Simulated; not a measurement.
# The substitutional impurity Bi_B in BP (F-43m) at charge −1, part 2 of 2

Aim: the structure, spin and electronic states of Bi_B in BP (F-43m) with charge −1. The model is a cell of 54 host atoms with 1 B taken out and 1 Bi put in.

Plane-wave PAW DFT, r2SCAN; relaxation and single points of a defect supercell at fixed charge in a uniform background.

So far: Starting point; Relaxing the atoms, r2SCAN.

## (3) Single point

Level of this step: plane-wave PAW DFT, r2SCAN; single point of a charged defect supercell on the structure relaxed with r2SCAN; PAW set soft_1.

This run also reports how far each state near the gap is spread, and the spin density at the nuclei.

qm1_M1.point/input.yaml

```yaml
crystal:
  checkpoint: "../qm1_M1.relax.run"
  host: checkpoint
total_charge: -1
basis:
  ecutwfc: 500
  xc_grid: 2
hamiltonian:
  xc: r2scan
  pseudopotentials: { kind: paw, paw: { folder: soft_1 } }
kpoints:
  mp_grid: { grid: [2, 2, 2], shift: [0.5, 0.5, 0.5] }
magnetization:
  spin_polarized: true
  initial_magnetization: 1
  spin_locking: { lock_magnetization: hard }
scf:
  occupations: { method: fixed }
  max_iter: 60
output:
  forces: true
  eigenvalues: true
  charged_corrections:
    epsilon: 9.31
    static_epsilon: 9.42
    defect_position: [0.666667, 0.333333, 0.666667]
  eigenstates: { localisation: true }
  populations: true
  efg: {}
  band_densities: [{ bands: [v1, v1] }, { bands: [c1, c1] }]
  write_density: true
  write_potential: true
  volumetric_format: npy
checkpoint:
  read: "../qm1_M1.relax.run"
  write: "../qm1_M1.point.run"
  compress: false
  write_wavefunctions: false
  write_every: 100000
```

Command:

```
$ dft run input.yaml --threads 4 --pin off --max-ram 7536MiB --backend cpu --events-out ev --progress --plain --runs-dir out
```

Numbers of over 12 decimals in the logs are rounded to 6 here.

Log:

```text
[...]
crystal.checkpoint: the structure is that of <dir>, a `relax` run, at its step 19: its result, under r2scan at a charge of -1 e; 54 atoms read, 0 with a starting moment; crystal.structure_sha256 for this input is
Bi: output.efg is read without spin–orbit coupling, which moves field gradients at and beside such atoms by some per cent and up to a factor of two; PAW files take it under magnetization.noncollinear and magnetization.spin_orbit
[...]
Crystal: 54 atoms, lattice volume = 630.129 Å³
Basis set: ecut = 500 eV, 16049 PW (Γ), exchange–correlation on 144×144×144 points (8 copies of the dense FFT grid, shifted against one another)
Bands: 169, of which v1, the nominal top of the filled ones, is band 115 counted from 1 (114 counted from 0)
Symmetry: 1 space group operations
[...]
k-points: 4 of 8 (time reversal used)
[...]
Stability of the state it starts from, as read at its close in the collinear treatment: not read, because the mixer in use, unlike msr1, does not test its closes by its own steps (another_mixer); its run was given moments
Starting moments: Σ|m| = 1 μB on 54 of 54 sites; this step starts from the density that it was given
[...]
SCF iter   1: F=—  HF=-36987.216204 eV  |F-HF|=—  |Δ(HF+E_count)|=         —  Δρ=5.36e-7 (↑5.36e-7 ↓5.31e-7)  dr2=6.50e-9  dr2_τ=3.32e-11  dr2_m=1.22e-11  M=1.000 μB ∫|m|=1.025 μB  β_m=1.20  ethr=9.02e-12  ⟨swp⟩=3.0  Hψ=3187  notcnv=0
[...]
SCF iter   2: F=-36987.216204 eV  HF=-36987.216204 eV  |F-HF|=1.86e-9  |Δ(HF+E_count)|=   1.38e-9  Δρ=4.09e-7 (↑4.08e-7 ↓4.09e-7)  dr2=3.69e-9  dr2_τ=1.94e-11  dr2_m=1.05e-12  M=1.000 μB ∫|m|=1.025 μB  ethr=2.84e-12  ⟨swp⟩=8.0  Hψ=5865  notcnv=0
SCF 1 converged in 2 iterations: F = -36987.216204 eV  dr2 = 3.69e-9
[...]
this state was not tested for a lower state beside it, because the mixer in use, unlike msr1, does not test its closes by its own steps (another_mixer; see scf.mixing.algorithm and scf.lower_state_search)
SCF converged after 2 iterations
Magnetization: 1.0000 μB (115.0000 up, 114.0000 down)
Absolute magnetization: 1.0268 μB (∫|ρ↑−ρ↓|, with the PAW one-centre terms)
[...]
Per-site moments (μB) at R_I (Å): [(0.00299038, 0.808692), (0.00510318, 0.792269), (0.00229172, 0.808988), [... 51 left out ...]
Free energy (F): -36987.216204 eV
[...]
Internal energy: -36987.216204 eV  (E = F + TS)
E sigma→0 (E₀):  -36987.216204 eV
Fermi energy:    11.542589 (↑ 11.672593, ↓ 10.843062) eV
[...]
--- Forces (eV/Å), atoms counted from 1 ---
  atom   1  B     -0.00008186     0.00024428     0.00187586
  atom   2  P      0.00178689     0.00009631     0.00230603
  [... 19 atoms left out ...]
  atom  22  P      0.00091515     0.00216052     0.00331554
  [... 1 atom left out ...]
  atom  24  P     -0.00144459    -0.00037645     0.00069478
  [... 3 atoms left out ...]
  atom  28  P     -0.00105979    -0.00459262     0.00019388
  [... 8 atoms left out ...]
  atom  37  B     -0.00014168     0.00169875     0.00082809
  [... 2 atoms left out ...]
  atom  40  P      0.00334029    -0.00404596    -0.00180437
  atom  41  B     -0.00120688    -0.00159367    -0.00035628
  [... 1 atom left out ...]
  atom  43  B     -0.00082303    -0.00050752    -0.00084842
  [... 3 atoms left out ...]
  atom  47  Bi    -0.00766912     0.00862412     0.00475724
  [... 3 atoms left out ...]
  atom  51  B      0.00185417    -0.00209861     0.00371408
  [... 1 atom left out ...]
  atom  53  B     -0.00110104     0.00077524    -0.00132800
  [... 1 atom left out ...]
  max |Σ_I F_I| component: 6.15e-3 eV/Å
--- PAW observables at the nuclei: V_zz in 10²¹ V/m², potentials from the cell's mean, atoms counted from 1 ---
  [... 42 lines on atoms farther from the defect left out ...]
  atom  22  P  V_zz =    +1.760006   η = 0.5455   by run symmetry: allowed
            electrostatic potential = -1496.234691 V   contact ρ = 16085.262245 e/Å³   contact ρ_s (e/Å³): all electrons +0.514049, valence +0.499534
  [... 2 lines on atoms farther from the defect left out ...]
  atom  24  P  V_zz =    +1.304035   η = 0.8210   by run symmetry: allowed
[...]
atom  28  P  V_zz =    +1.303458   η = 0.8178   by run symmetry: allowed
[...]
atom  37  B  V_zz =    -0.342316   η = 0.2939   by run symmetry: allowed
[...]
atom  40  P  V_zz =    -1.876161   η = 0.1920   by run symmetry: allowed
[...]
atom  41  B  V_zz =    -0.271500   η = 0.4479   by run symmetry: allowed
[...]
atom  43  B  V_zz =    -0.318737   η = 0.6129   by run symmetry: allowed
[...]
atom  47  Bi V_zz =   -20.321151   η = 0.1252   by run symmetry: allowed
[...]
atom  51  B  V_zz =    -0.341528   η = 0.2976   by run symmetry: allowed
[...]
atom  53  B  V_zz =    -0.318636   η = 0.6143   by run symmetry: allowed
[...]
--- Charged-cell corrections in eV (Makov–Payne, q = -1.000 e, ε = 9.310 of the electrons, 9.420 with the ions) ---
[...]
E_corr1          = +0.260537  (monopole, q²α_M/2εL)
  F Makov-Payne    = n/a  (the rows are of the electrons' constant alone; dft place-levels tells what screens the charge)
[...]
--- Band table (eV; the first three rows and the last of 8) ---
[...]
[... further k-points left out ...]
--- Löwdin populations: 54 sites ---
  site symbol       q [e]    m [muB]
     0      B      3.6595     0.0103
     1      P      4.2612     0.0115
  [... 19 atoms left out ...]
    21      P      4.4808     0.0283
  [... 1 atom left out ...]
    23      P      4.4807     0.0059
  [... 3 atoms left out ...]
    27      P      4.4807     0.0058
  [... 8 atoms left out ...]
    36      B      3.6779     0.0070
  [... 2 atoms left out ...]
    39      P      4.5305     0.0757
    40      B      3.6822     0.0198
  [... 1 atom left out ...]
    42      B      3.6838     0.0129
  [... 3 atoms left out ...]
    46     Bi     14.4306     0.0698
  [... 3 atoms left out ...]
    50      B      3.6778     0.0070
  [... 1 atom left out ...]
    52      B      3.6838     0.0129
  [... 1 atom left out ...]
  spilling = 0.009724 (of n_electrons = 229.000000)
--- Band densities, each state counted as filled ---
  window                                       electrons  max residual (eV)  cut levels
  bands: [v1, v1]                    1.000000 + 1.000000             1.4e-5           0
  bands: [c1, c1]                    1.000000 + 1.000000             1.4e-5           0
```

Elapsed: 56 s, on 4 threads of Arm Neoverse V2, shared host; peak memory 3 GiB; 3.6 min of CPU time.

States next to the filling edge at the first k-point, on the run's own zero (eigenstates.tsv). The participation number counts the atoms that a state is spread over, of 54; bands count from 0.

```csv
spin,band,energy (eV),occupation,participation,largest share on,share
down,108,8.814,1.00,42.3,Bi47,0.05
down,109,8.895,1.00,42.0,Bi47,0.06
down,110,8.933,1.00,42.6,P40,0.06
down,111,9.692,1.00,37.1,Bi47,0.07
down,112,9.850,1.00,27.3,P40,0.10
down,113,10.496,1.00,16.4,P40,0.16
down,114,11.413,0.00,43.9,Bi47,0.07
down,115,11.454,0.00,45.8,Bi47,0.05
down,116,11.689,0.00,50.5,P40,0.04
down,117,11.785,0.00,49.9,P24,0.03
down,118,11.844,0.00,48.6,Bi47,0.05
up,109,8.865,1.00,41.9,Bi47,0.06
up,110,8.900,1.00,42.2,P40,0.06
up,111,9.672,1.00,37.4,Bi47,0.07
up,112,9.790,1.00,28.1,P40,0.10
up,113,10.387,1.00,15.7,P40,0.16
up,114,11.338,1.00,43.1,Bi47,0.07
up,115,11.423,0.00,45.9,Bi47,0.05
up,116,11.643,0.00,50.7,P40,0.04
up,117,11.752,0.00,50.0,P24,0.03
up,118,11.799,0.00,48.3,Bi47,0.05
up,119,11.882,0.00,46.3,P22,0.04
```

Löwdin populations of the atoms near the centre, and their excess over far atoms of the same element, which can also hold differences between inequivalent host sites (the log counts sites from 0):

```csv
atom,distance from the centre (Å),electrons,excess
Bi47,0.26,14.431,-
P24,2.32,4.481,0.190
P28,2.33,4.481,0.190
P22,2.33,4.481,0.190
P40,2.77,4.531,0.240
B37,3.25,3.678,0.023
B43,3.25,3.684,0.029
B53,3.25,3.684,0.029
```

The atoms' spheres hold 0.31 of the 1 μB, none over 0.03 μB.

Contact couplings A = (2/3) μ0 ge μB gN μN ρs / (2S h), for each element's most abundant magnetic isotope:

```csv
atom,isotope,distance from the centre (Å),contact spin density (e/Å³),A (MHz)
Bi47,209Bi,0.26,5.35,579.2
P4,31P,4.94,0.532,142.8
P22,31P,2.33,0.514,138.0
P40,31P,2.77,0.501,134.5
P32,31P,4.94,0.382,102.5
P20,31P,4.94,0.356,95.4
P34,31P,4.94,0.355,95.2
P10,31P,3.79,0.330,88.6
P6,31P,3.78,0.330,88.5
P46,31P,3.74,0.293,78.5
```

Spin density in the ac plane at fractional y = 0.333, through the centre, with atoms of B and Bi within 0.45 Å of it.

Ten even steps from '_' (-0.12 × 1e-2 e/Å³) to '@' (1.31 × 1e-2 e/Å³), each cell a mean:
```
............__....--++==----::................______..
______....::::....::--::..____................________
........::::--::::......______........................
........::::::::::....______..::::::..............::::
::::..::::::....::::..____..::----::................::
--::..::::----::--==::......::----::................::
--::....::==++====##**::..::----..............::::::::
--::..__..--++%%++##@@==::::----..==++----::..::==++==
**--::..__..--++++==##++::--++++::::--::--==....--**%%
++==------..__..::--==--::--**##==..::..::==::__::++**
::....--====..____..::--::::++##==....==****--____--==
......::--====::__....::::::--====....--**##==____..::
::::::::::::----::....::::::::::::::..::--==--..__..--
--::::::::..::::::::....::::....::----::::--::..__::==
++--..::::....::::::::::........::--++==--::::..__..==
====............::::::::::::......::--==--::::::..__::
..::::..........::......::::::......::::::..::--::..__
........__....::::::..__..::--::....::--::....::--::..
____________..::::::::....::--::..__..----::::::::::..
..__________......::::......::--..__..::::----::::::..
......__....::..__............::..____..::::::::......
--::......::--==::............::::..................::
==--::......--++==::::::::::::::::::::::::..........::
::==::..____..::----====----::::::....::::............
```
Columns run along a (9.6 Å), rows up along c (9.6 Å). Atoms in or near the plane, at fractional coordinates: B at (0.00, 0.00), B at (0.00, 0.32), B at (0.00, 0.67), B at (0.33, 0.00), B at (0.33, 0.33), B at (0.32, 0.67), B at (0.66, 0.01), B at (0.66, 0.33), Bi at (0.70, 0.66).

Valence density in the ac plane at fractional y = 0.333, through the centre, with atoms of B and Bi within 0.45 Å of it. It is the smooth field of the valence electrons, not physical close to the nuclei.

Ten steps, logarithmic in the rise over the least value, from '_' (0.1 e/Å³) to '@' (7.3 e/Å³), each cell a mean:
```
====++========++++==++++========++++====++==========++
======================================================
--------==========----------======----::----==========
::....::--========::......::--====--::....::--========
--..____..--======--..____..::--====--::____..--======
==::..__..::======--::______::--++**++==::..__::--====
====::....::--======--::....::==**%%%%##++::....--==++
======------==========--::::::--**@@@@@@%%++::::--====
====++========++++==++====------++%%@@@@@@**==::--====
==============++==================++##%%%%##==------==
==------==========------==============****++==------==
----::::--========--::::----======--::--------::----==
==--::....--======--..__..::--====--::........::----==
==--::....::--====--::..__..--======--::______..--====
====--....::--======--::....::--==++==--::....::--====
======--::----==========------============--::----====
====++==========++====++========++++================++
====++++========================++++==================
------============--------==========--------==========
--::..::--========--::..::--========--::..::--========
--..____::--==++==--..____..--==++==--..____..--======
--::____..::==++++==::..__..::==++++==::..__..::======
==--::....::--==++====--::::::--==++==--::....::--==++
======--::--============------============--::--======
```
Columns run along a (9.6 Å), rows up along c (9.6 Å). Atoms in or near the plane, at fractional coordinates: B at (0.00, 0.00), B at (0.00, 0.32), B at (0.00, 0.67), B at (0.33, 0.00), B at (0.33, 0.33), B at (0.32, 0.67), B at (0.66, 0.01), B at (0.66, 0.33), Bi at (0.70, 0.66).

Electrostatic potential energy in the ac plane at fractional y = 0.333, through the centre, with atoms of B and Bi within 0.45 Å of it. With pseudopotentials it is smooth inside the atoms' cores, unlike the true potential.

Values in eV, 13 rows by 16 columns, each cell a mean:
```
-22  -2   0  -7  -3 -18  -9   1  -9  -1 -11 -17   3  -4  -4  -7
  8   9   3 -18 -10   7   9   9   1   0   8   9   9  -4 -19  -2
  9  12  11   5   1   8  12  12   9   3   1   7  11  10   3   2
-12   8  11   8 -14 -15   7  12   9 -12 -30 -23   0  11   6 -17
-29  -6   4   1  -8 -28 -11   7   7  -4 -30 -33 -26   4   9 -11
  2   5   0 -20  -8   3   4   1  -8   1  -5 -22 -22   1   7   4
  3   9   9   0  -4   7  11   9  -1  -1   8   8   6   9   9   3
  2   9  11   9  -4  -3  10  12   9   1  -4   8  11  11   8  -3
-28   0   7   7 -12 -31 -10   8   7  -4 -30 -19   6   7   5 -22
-13  -3  -1 -15  -3  -6  -5   3 -14  -8  -5 -10   3  -8 -13  -1
  9  11   7 -10  -9   7  11   9  -4 -13   3  10  10   2 -13  -2
  8  12  12   8   0   5  11  12  10   2   1  10  12  11   6   1
-20   6  10   7 -18 -26  -1   7   6  -5 -29 -13   9  10   4 -26
```
Columns run along a (9.6 Å; values clipped at the 3rd and 97th percentile), rows up along c (9.6 Å). Atoms in or near the plane, at fractional coordinates: B at (0.00, 0.00), B at (0.00, 0.32), B at (0.00, 0.67), B at (0.33, 0.00), B at (0.33, 0.33), B at (0.32, 0.67), B at (0.66, 0.01), B at (0.66, 0.33), Bi at (0.70, 0.66).

From the caveats of place-levels on the r2SCAN run of this state at a 2×2×2 shifted mesh, each cut to its opening words:

- charge −1 (1 μB): it parts from the run at its places by a charge that spreads by about 3 Å along one vector (1.4 Å or more is wide), by its potential at epsilon 9.31, taken for [...]
- charge −1 (1 μB): a band-filling correction moves a carrier to the host's band edge, which changes its energy by -0.524 eV
- charge −1 (1 μB): its alignment with the host at atomic sites is doubtful: the mean over the far sites moves by +0.0828 eV from their farther parts to their nearer, more than [...]
- charge −1 (1 μB): filled levels lie above empty ones at the fixed electron count
- charge −1 (1 μB): flagged: stability check not made

## (4) Outcome

| Property | Result |
| --- | --- |
| charge | −1 |
| total moment | 1.00 μB, locked in the input |
| energy gained in the first finished relaxation of this state as set up | 15.89 eV, from the randomly displaced start |
| largest displacement from the ideal sites | 0.81 Å |
| neighbours of Bi47 | P 2.43, P 2.43, P 2.43, P 2.51, B 3.07, B 3.07, B 3.07 Å |
| move of Bi47 off its site | 0.26 Å |
| states at the filling edge | highest filled above lowest empty |

**Reading.** At charge −1 the cell relaxes by 15.89 eV from its start (a figure that depends in part on that start) in its first finished relaxation; after the last one (r2SCAN) atoms stand up to 0.81 Å from the ideal sites. place-levels (r2SCAN) holds charge −1 at 1 μB, and puts (0/−1) at 1.50 eV (with band filling) above the valence top, with a gap of 1.41 eV. The energy fell by 15.892 eV from the randomly displaced start; against the sites as typed, P40 ends farthest off, by 0.81 Å, once the mean shift is taken out. Against a neutral run at the same places, place-levels reads the difference in charge as wide (2.97 Å where it is widest against the cell, wide from 1.36 Å); the carrier so read can be that of either run. Under r2SCAN at a 2×2×2 shifted mesh, the highest filled level lies above the lowest empty one, over k-points or spin channels, which fixed occupations don't describe. Under r2SCAN at a 2×2×2 shifted mesh, the place-levels run that reads this state adds a band-filling term of -0.52 eV, which it does where it finds carriers beyond a band edge of the host. Under r2SCAN the spin or a carrier reads as spread out; as far as it is, those hyperfine couplings shrink as the cell grows and aren't those of a centre alone. Keep in mind: r2SCAN makes the gap too small and tends to spread out bound carriers; spin–orbit coupling, which can matter with heavy atoms, is left out.

[Logs are printed without paths, hosts, clocks, repeated set-up lines and the standing remarks that a program may print on its own settings, such as how far it seeks lower states.]

[Hosts, paths, dates, database ids (printed as entryN), source tags and the programs' standing remarks are cut or masked in the printed files.]

[A defect's name tells the site on which it was built; relaxed atoms can leave that site.]

[For some hosts the program warned that the k-mesh of the response run may be too coarse for force constants and the static dielectric constant; such warnings are not shown here.]
